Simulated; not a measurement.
# The interstitial O_i (void) in BP (F-43m) at charge −2, part 2 of 2

Aim: the structure, spin and electronic states of O_i (void) in BP (F-43m) with charge −2. The model is a cell of 54 host atoms with 1 O put in.

Plane-wave PAW DFT, r2SCAN; relaxation and single points of a defect supercell at fixed charge in a uniform background.

So far. Step 2 (Relaxation, r2SCAN): Among the atoms that came to bonding distance: P24–O55 1.57 Å (from 2.27); B47–O55 1.38 Å (from 1.96).

### Step 3. Levels and charges at this geometry

Level of this step: plane-wave PAW DFT, r2SCAN; single point of a charged defect supercell on the structure relaxed with r2SCAN; PAW set soft_1.

This run also reports how far each state near the gap is spread, and the spin density at the nuclei.

File qm2_M2.point/input.yaml:

```yaml
crystal:
  checkpoint: "../qm2_M2.relax.run"
  host: checkpoint
total_charge: -2
basis:
  ecutwfc: 500
  xc_grid: 2
hamiltonian:
  xc: r2scan
  pseudopotentials: { kind: paw, paw: { folder: soft_1 } }
kpoints:
  mp_grid: { grid: [2, 2, 2], shift: [0.5, 0.5, 0.5] }
magnetization:
  spin_polarized: true
  initial_magnetization: 2
  spin_locking: { lock_magnetization: hard }
scf:
  occupations: { method: fixed }
  max_iter: 100
output:
  forces: true
  eigenvalues: true
  charged_corrections:
    epsilon: 9.31
    static_epsilon: 9.42
    defect_position: [0.75, 0.083333, 0.75]
  eigenstates: { localisation: true }
  populations: true
  efg: {}
  band_densities: [{ bands: [v1, v1] }, { bands: [c1, c1] }]
  write_density: true
  write_potential: true
  volumetric_format: npy
checkpoint:
  read: "../qm2_M2.relax.run"
  write: "../qm2_M2.point.run"
  compress: false
  write_wavefunctions: false
  write_every: 100000
```

The run is started by

```console
$ dft run input.yaml --threads 4 --pin off --max-ram 7536MiB --backend cpu --events-out ev --progress --plain --runs-dir out
```

Numbers of over 12 decimals in the logs are rounded to 6 here.

Output:

```text
[...]
crystal.checkpoint: the structure is that of <dir>, a `relax` run, at its step 16: its result, under r2scan at a charge of -2 e; 55 atoms read, 0 with a starting moment; crystal.structure_sha256 for this input is
[...]
Crystal: 55 atoms, lattice volume = 630.129 Å³
Basis set: ecut = 500 eV, 16049 PW (Γ), exchange–correlation on 144×144×144 points (8 copies of the dense FFT grid, shifted against one another)
Bands: 168, of which v1, the nominal top of the filled ones, is band 112 counted from 1 (111 counted from 0)
Symmetry: 1 space group operations
[...]
k-points: 4 of 8 (time reversal used)
[...]
Stability of the state it starts from, as read at its close in the collinear treatment: not read, because the mixer in use, unlike msr1, does not test its closes by its own steps (another_mixer); its run was given moments
Starting moments: Σ|m| = 2 μB on 55 of 55 sites; this step starts from the density that it was given
[...]
SCF iter   1: F=—  HF=-25293.956755 eV  |F-HF|=—  |Δ(HF+E_count)|=         —  Δρ=2.70e-7 (↑2.70e-7 ↓2.67e-7)  dr2=1.51e-9  dr2_τ=1.15e-11  dr2_m=7.22e-12  M=2.000 μB ∫|m|=2.042 μB  β_m=1.20  ethr=2.14e-12  ⟨swp⟩=3.5  Hψ=3170  notcnv=0
[...]
SCF iter   2: F=-25293.956755 eV  HF=-25293.956755 eV  |F-HF|=3.17e-10  |Δ(HF+E_count)|=  3.17e-10  Δρ=2.04e-7 (↑2.02e-7 ↓2.04e-7)  dr2=8.67e-10  dr2_τ=6.40e-12  dr2_m=8.81e-13  M=2.000 μB ∫|m|=2.042 μB  ethr=1.00e-12  ⟨swp⟩=7.5  Hψ=5415  notcnv=0
SCF 1 converged in 2 iterations: F = -25293.956755 eV  dr2 = 8.67e-10
[...]
this state was not tested for a lower state beside it, because the mixer in use, unlike msr1, does not test its closes by its own steps (another_mixer; see scf.mixing.algorithm and scf.lower_state_search)
SCF converged after 2 iterations
Magnetization: 2.0000 μB (113.0000 up, 111.0000 down)
Absolute magnetization: 2.0440 μB (∫|ρ↑−ρ↓|, with the PAW one-centre terms)
[...]
Per-site moments (μB) at R_I (Å): [(0.011341, 0.810211), (0.013784, 0.793797), (0.00993926, 0.808947), [... 52 left out ...]
Free energy (F): -25293.956755 eV
[...]
Internal energy: -25293.956755 eV  (E = F + TS)
E sigma→0 (E₀):  -25293.956755 eV
Fermi energy:    11.235219 (↑ 11.458910, ↓ 9.049215) eV
[...]
--- Forces (eV/Å), atoms counted from 1 ---
  atom   1  B     -0.00068615     0.00003188     0.00119908
  atom   2  P      0.00275823    -0.00378663    -0.00301663
  [... 2 atoms left out ...]
  atom   5  B      0.00049856     0.00086589    -0.00022425
  [... 16 atoms left out ...]
  atom  22  P      0.00360004     0.00289678     0.00182117
  [... 13 atoms left out ...]
  atom  36  P     -0.00056388    -0.00188279    -0.00005547
  atom  37  B      0.00321919    -0.00034384    -0.00180435
  [... 2 atoms left out ...]
  atom  40  P      0.00044538    -0.00197981    -0.00048402
  atom  41  B     -0.00087056    -0.00089773     0.00003304
  [... 5 atoms left out ...]
  atom  47  B     -0.00410196    -0.00290266     0.00345332
  [... 4 atoms left out ...]
  atom  52  P     -0.00031157     0.00040421     0.00097373
  [... 1 atom left out ...]
  atom  54  P      0.00025552    -0.00065055     0.00134816
  atom  55  O      0.00930044    -0.00143173    -0.00518235
  max |Σ_I F_I| component: 4.47e-3 eV/Å
--- PAW observables at the nuclei: V_zz in 10²¹ V/m², potentials from the cell's mean, atoms counted from 1 ---
  [... 8 lines on atoms farther from the defect left out ...]
  atom   5  B  V_zz =    +0.100462   η = 0.6509   by run symmetry: allowed
            electrostatic potential = -325.853562 V   contact ρ = 485.158933 e/Å³   contact ρ_s (e/Å³): all electrons +0.122575, valence +0.115307
  [... 32 lines on atoms farther from the defect left out ...]
  atom  22  P  V_zz =    -2.802625   η = 0.3841   by run symmetry: allowed
[...]
atom  36  P  V_zz =    +0.420401   η = 0.1418   by run symmetry: allowed
[...]
atom  37  B  V_zz =    -0.509100   η = 0.3022   by run symmetry: allowed
[...]
atom  40  P  V_zz =    -1.920860   η = 0.6647   by run symmetry: allowed
[...]
atom  41  B  V_zz =    +0.087097   η = 0.7043   by run symmetry: allowed
[...]
atom  47  B  V_zz =    +0.282799   η = 0.3689   by run symmetry: allowed
[...]
atom  52  P  V_zz =    +0.121705   η = 0.9878   by run symmetry: allowed
[...]
atom  54  P  V_zz =    +0.517196   η = 0.7376   by run symmetry: allowed
[...]
atom  55  O  V_zz =   +11.566988   η = 0.5514   by run symmetry: allowed
[...]
--- Charged-cell corrections in eV (Makov–Payne, q = -2.000 e, ε = 9.310 of the electrons, 9.420 with the ions) ---
[...]
E_corr1          = +1.042146  (monopole, q²α_M/2εL)
  F Makov-Payne    = n/a  (the rows are of the electrons' constant alone; dft place-levels tells what screens the charge)
[...]
--- Band table (eV; the first three rows and the last of 8) ---
[...]
[... further k-points left out ...]
--- Löwdin populations: 55 sites ---
  site symbol       q [e]    m [muB]
     0      B      3.6674     0.0314
     1      P      4.2981     0.0297
  [... 2 atoms left out ...]
     4      B      3.6464     0.0206
  [... 16 atoms left out ...]
    21      P      4.3410     0.0172
  [... 13 atoms left out ...]
    35      P      4.3160     0.0234
    36      B      3.6907     0.0660
  [... 2 atoms left out ...]
    39      P      4.2803     0.0106
    40      B      3.6586     0.0238
  [... 5 atoms left out ...]
    46      B      3.3077     0.0362
  [... 4 atoms left out ...]
    51      P      4.3241     0.0189
  [... 1 atom left out ...]
    53      P      4.3222     0.0189
    54      O      6.6121     0.0328
  spilling = 0.010002 (of n_electrons = 224.000000)
--- Band densities, each state counted as filled ---
  window                                       electrons  max residual (eV)  cut levels
  bands: [v1, v1]                    1.000000 + 1.000000             6.8e-6           0
  bands: [c1, c1]                    1.000000 + 1.000000             9.9e-6           0
```

It took 62 s on 4 threads of Arm Neoverse V1, shared host; peak memory 3 GiB; 4 min of CPU time.

From eigenstates.tsv, first k-point; energies on the run's zero. The participation number counts the atoms that a state is spread over, of 55; bands count from 0.

```tsv
spin	band	energy (eV)	occupation	participation	largest share on	share
down	105	7.931	1.00	37.5	O55	0.09
down	106	8.081	1.00	51.0	B43	0.04
down	107	8.151	1.00	52.7	B47	0.03
down	108	8.486	1.00	30.8	O55	0.08
down	109	8.946	1.00	50.8	B23	0.03
down	110	9.049	1.00	53.7	B47	0.02
down	111	11.100	0.00	53.8	P24	0.03
down	112	11.143	0.00	52.6	P16	0.03
down	113	11.230	0.00	51.7	P44	0.03
down	114	11.445	0.00	48.3	P32	0.03
down	115	11.505	0.00	45.3	P6	0.04
up	107	8.109	1.00	52.7	B47	0.03
up	108	8.428	1.00	32.4	O55	0.08
up	109	8.911	1.00	50.6	B23	0.03
up	110	9.012	1.00	53.6	B47	0.02
up	111	10.886	1.00	36.4	P24	0.10
up	112	11.041	1.00	52.6	P40	0.03
up	113	11.154	0.00	51.3	P12	0.03
up	114	11.276	0.00	45.7	P24	0.04
up	115	11.420	0.00	45.9	P6	0.04
up	116	11.462	0.00	45.7	P8	0.03
up	117	11.537	0.00	43.8	P34	0.03
```

Under r2SCAN at the first k-point of a 2×2×2 shifted mesh, the highest filled state is spin up, spread over 53 of 55 atoms, and the lowest empty one, 0.06 eV above it, is spin down, spread over 54 of 55 atoms.

Valence electrons by atom (Löwdin), nearest atoms first, with the excess over far atoms of the same element, which can also hold differences between inequivalent host sites (the log counts sites from 0):

```tsv
atom	distance from the centre (Å)	electrons	excess
O55	1.52	6.612	-
B41	1.95	3.659	-0.009
B5	1.96	3.646	-0.022
B47	2.03	3.308	-0.360
B37	2.13	3.691	0.023
P54	2.24	4.322	0.004
P36	2.27	4.316	-0.003
P52	2.29	4.324	0.006
```

The atoms' spheres hold 0.58 of the 2 μB, none over 0.03 μB.

Contact couplings A = (2/3) μ0 ge μB gN μN ρs / (2S h), for each element's most abundant magnetic isotope:

```tsv
atom	isotope	distance from the centre (Å)	contact spin density (e/Å³)	A (MHz)
P20	31P	5.02	0.804	107.8
P24	31P	2.55	0.741	99.4
P32	31P	4.02	0.431	57.9
P30	31P	5.04	0.398	53.4
P50	31P	5.06	0.386	51.8
P48	31P	3.94	0.385	51.7
P2	31P	5.00	0.353	47.4
P16	31P	3.92	0.330	44.3
P4	31P	5.06	0.290	38.9
P26	31P	5.07	0.289	38.8
```

Spin density in the ab plane at fractional z = 0.750, through the centre, with atoms of O within 0.45 Å of it.

Ten even steps from '_' (-0.62 × 1e-3 e/Å³) to '@' (5.16 × 1e-3 e/Å³), each cell a mean:
```
--------::::....==@@%%++----::::::::==++==--::::::::::
--========--::..::++%%##++==--::::::==****++==--::....
::==++******==--::--++########++--==++****####**==::..
::--==**####**==--::--++##%%@@##++====++**##%%%%##==::
::----==**##**++--::----++**%%##**======++++**####++--
--------==**##**==--::----++**##**++========++**####++
++==--::--++##%%++--::::----++**####++==========**####
%%++--::::::==++++==::::::::--==**####++==------==++##
####++--::........------::::::::::--++**++==----::::--
++##**++==--::....--++++====--::..__..++****++==::..::
==********++==::::--**######**++--....--++####**==::::
--++****##**++==----==**%%@@@@%%**--::::==**####**----
--==++******++==------==**##%%%%##++------==**##**==--
--====++++++++++==------==++****++==--------==****++--
========++++++****++------------::::::::------==++++==
++++======++++++**##++====----::..::....::::----======
**##**++==========**##**++++==::..**##--..::::--::::::
==####**++++==----==****####**==..--++++==::::::::....
--++########++--::::--++**%%@@##--....++##::::::::....
::==++**%%%%**==::::--==++##@@@@**--..::--::::::::....
::--==++**%%%%**==----====**%%%%##==::......::----::::
::------==**%%%%**==--====++**%%##++--::....::==++==--
----------==**@@@@##========**##%%##==::::..::==####++
==--::::::::--**@@@@**==----==++******==::....--++**++
```
Columns run along a (9.6 Å), rows up along b (9.6 Å). Atoms in or near the plane, at fractional coordinates: O at (0.69, 0.24).

Valence density in the ab plane at fractional z = 0.750, through the centre, with atoms of O within 0.45 Å of it. It is the smooth field of the valence electrons, not physical close to the nuclei.

Ten steps, logarithmic in the rise over the least value, from '_' (0.0 e/Å³) to '@' (4.8 e/Å³), each cell a mean:
```
++==--::..::==++**++==--::::::==++**++==--::..--==++**
++==--::::::--==++++==--::::::--==++++==--::::::--==++
==----::::::::--======----::::::----====--::::::::----
::::::::::::::::::::::::::::::::::::::::::::::::::::::
..__....::::::::..........::::::::............::::::..
..______..::----::..______..::----::..______..::----::
--..____..--======--..____..--======--..____..--======
==--......--==++++==--......--==++++==--......--==++++
++==--::..::==++**++==--....::==++**++==--::..--==++**
++==--::::::--==++++==--::::::--==++++==--::::::--==++
====--::::::::--======--::::::::--======--::::::::--==
::::::::::::::::::::::::::::::::::::::::::::::::::::::
..........::::::..............::............::::::::..
..______..::----::..________..::::....______..::----::
::..____..--======--..______..::------..____..--======
==--......--==++++==--..____..::==****==::....--==++++
++==::....::==++**++==--......::++##%%%%**--..::==++**
++==--::::::--==++++==--::....::==##@@@@%%++::::--==++
====--::::::::--======--::::....::++%%@@%%**--::::--==
::::::::::::::::::::::::::::::::..::==****++--::....::
........::::::::............::::::....::----::::::....
..______..::----::..______..::----::..__......::----::
::..____..--======--..____..--======--..____..--======
==--......--==++++==--......--==++++==--......--==++++
```
Columns run along a (9.6 Å), rows up along b (9.6 Å). Atoms in or near the plane, at fractional coordinates: O at (0.69, 0.24).

Electrostatic potential energy in the ab plane at fractional z = 0.750, through the centre, with atoms of O within 0.45 Å of it. With pseudopotentials it is smooth inside the atoms' cores, unlike the true potential.

Values in eV, 13 rows by 16 columns, each cell a mean:
```
 3 10 11 10  3 -1  8 11 11  6 -1  5 11 11  9  1
 9 10 10 10 10  8 10 10  9 10  9  9 11 10 10 10
12 12 11 10 11 12 12 12 10 10 11 12 12 11 10 11
11 12 12 10  7 10 12 12 11  7  8 11 12 11  8  7
 3 11 12  9  1  0  9 12 11  4 -3  6 11 11  7 -2
 6 10 10 10  9  5  8 11 10 10  6  7 10 10 10  7
11 12 11 10 11 11 12 12 11 11 12 12 12 11 10 11
12 12 12 10  9 11 12 12 12 11 12 12 12 12 10 10
 7 12 12  9  2  3 10 12 12  9  3  7 12 12  7  1
 4 10 11 10  6  2  8 11 11 10  0 -4  4 12 10  4
11 11 11 10 11 10 11 11 11 11 11  4  5 12 12 11
12 12 12 10 10 12 12 12 11 11 12 12 13 12 11 11
 9 12 12  9  3  6 11 12 10  5  4 10 12 12  7  4
```
Columns run along a (9.6 Å; values clipped at the 3rd and 97th percentile), rows up along b (9.6 Å). Atoms in or near the plane, at fractional coordinates: O at (0.69, 0.24).

From the caveats of place-levels on the r2SCAN run of this state at a 2×2×2 shifted mesh, each cut to its opening words:

- charge −2 (2 μB): it parts from the run at its places by a charge that spreads by about 2.2 Å along one vector (1.4 Å or more is wide), by its potential at epsilon 9.31, taken [...]
- charge −2 (2 μB): its alignment with the host at atomic sites is doubtful: the mean over the far sites moves by -0.0577 eV from their farther parts to their nearer, more than [...]
- charge −2 (2 μB): the far atoms show a dipole or second moment of the defect's charge, for which the correction takes or leaves out 0.136 eV: further moments aren't read, and [...]
- charge −2 (2 μB): its displacements don't fall off away from the defect: farther atoms stand 0.018 Å off the host's places
- charge −2 (2 μB): its moments are held at its close (magnetization.spin_locking), by a field of 0.180 eV a Bohr magneton, and its energy and levels are of the state that this [...]
- charge −2 (2 μB): filled levels lie above empty ones at the fixed electron count
- charge −2 (2 μB): flagged: stability check not made

### Step 4. Outcome

| Item | Value |
| --- | --- |
| charge | −2 |
| total moment | 2.00 μB, locked in the input |
| energy over the lowest state of this charge, uncorrected | 0.37 eV |
| energy gained in the first finished relaxation of this state as set up | 6.07 eV, from the start as set up |
| largest displacement from the places given at the start | 1.51 Å |
| neighbours of O55 | B 1.38, P 1.57, P 2.31, B 2.40, B 2.55, P 2.70 Å |
| highest filled state at the first k-point | spin up, spread over 53 of 55 atoms |
| lowest empty state at the first k-point | 0.06 eV above it, spin down, spread over 54 of 55 atoms |

In words: At charge −2 the cell relaxes by 6.07 eV from its start (a figure that depends in part on that start) in its first finished relaxation; after the last one (r2SCAN) atoms stand up to 1.51 Å from the places given at the start; at the first k-point the highest filled state is spread over 53 of 55 atoms and the lowest empty one lies 0.06 eV above it. place-levels (r2SCAN) holds charge −2 at 0 μB (lowest) and 2 μB (0.40 eV over the lowest), and puts (−1/−2) at 1.45 eV (with band filling) (no change of the lowest state) above the valence top, with a gap of 1.41 eV. Another run of this charge, with another spin or start, lies 0.37 eV lower under r2SCAN at a 2×2×2 shifted mesh, so this is not the ground state. The energy fell by 6.072 eV from the randomly displaced start; against the sites as typed, O55 ends farthest off, by 1.51 Å, once the mean shift is taken out. O55 ends 1.52 Å from where it was put, so the defect's name tells the start alone. Under r2SCAN the spin or a carrier reads as spread out; as far as it is, those hyperfine couplings shrink as the cell grows and aren't those of a centre alone. Keep in mind: r2SCAN makes the gap too small and tends to spread out bound carriers.

[Logs are printed without paths, hosts, clocks, repeated set-up lines and the standing remarks that a program may print on its own settings, such as how far it seeks lower states.]

[Hosts, paths, dates, database ids (printed as entryN), source tags and the programs' standing remarks are cut or masked in the printed files.]

[A defect's name tells the site on which it was built; relaxed atoms can leave that site.]

[For some hosts the program warned that the k-mesh of the response run may be too coarse for force constants and the static dielectric constant; such warnings are not shown here.]
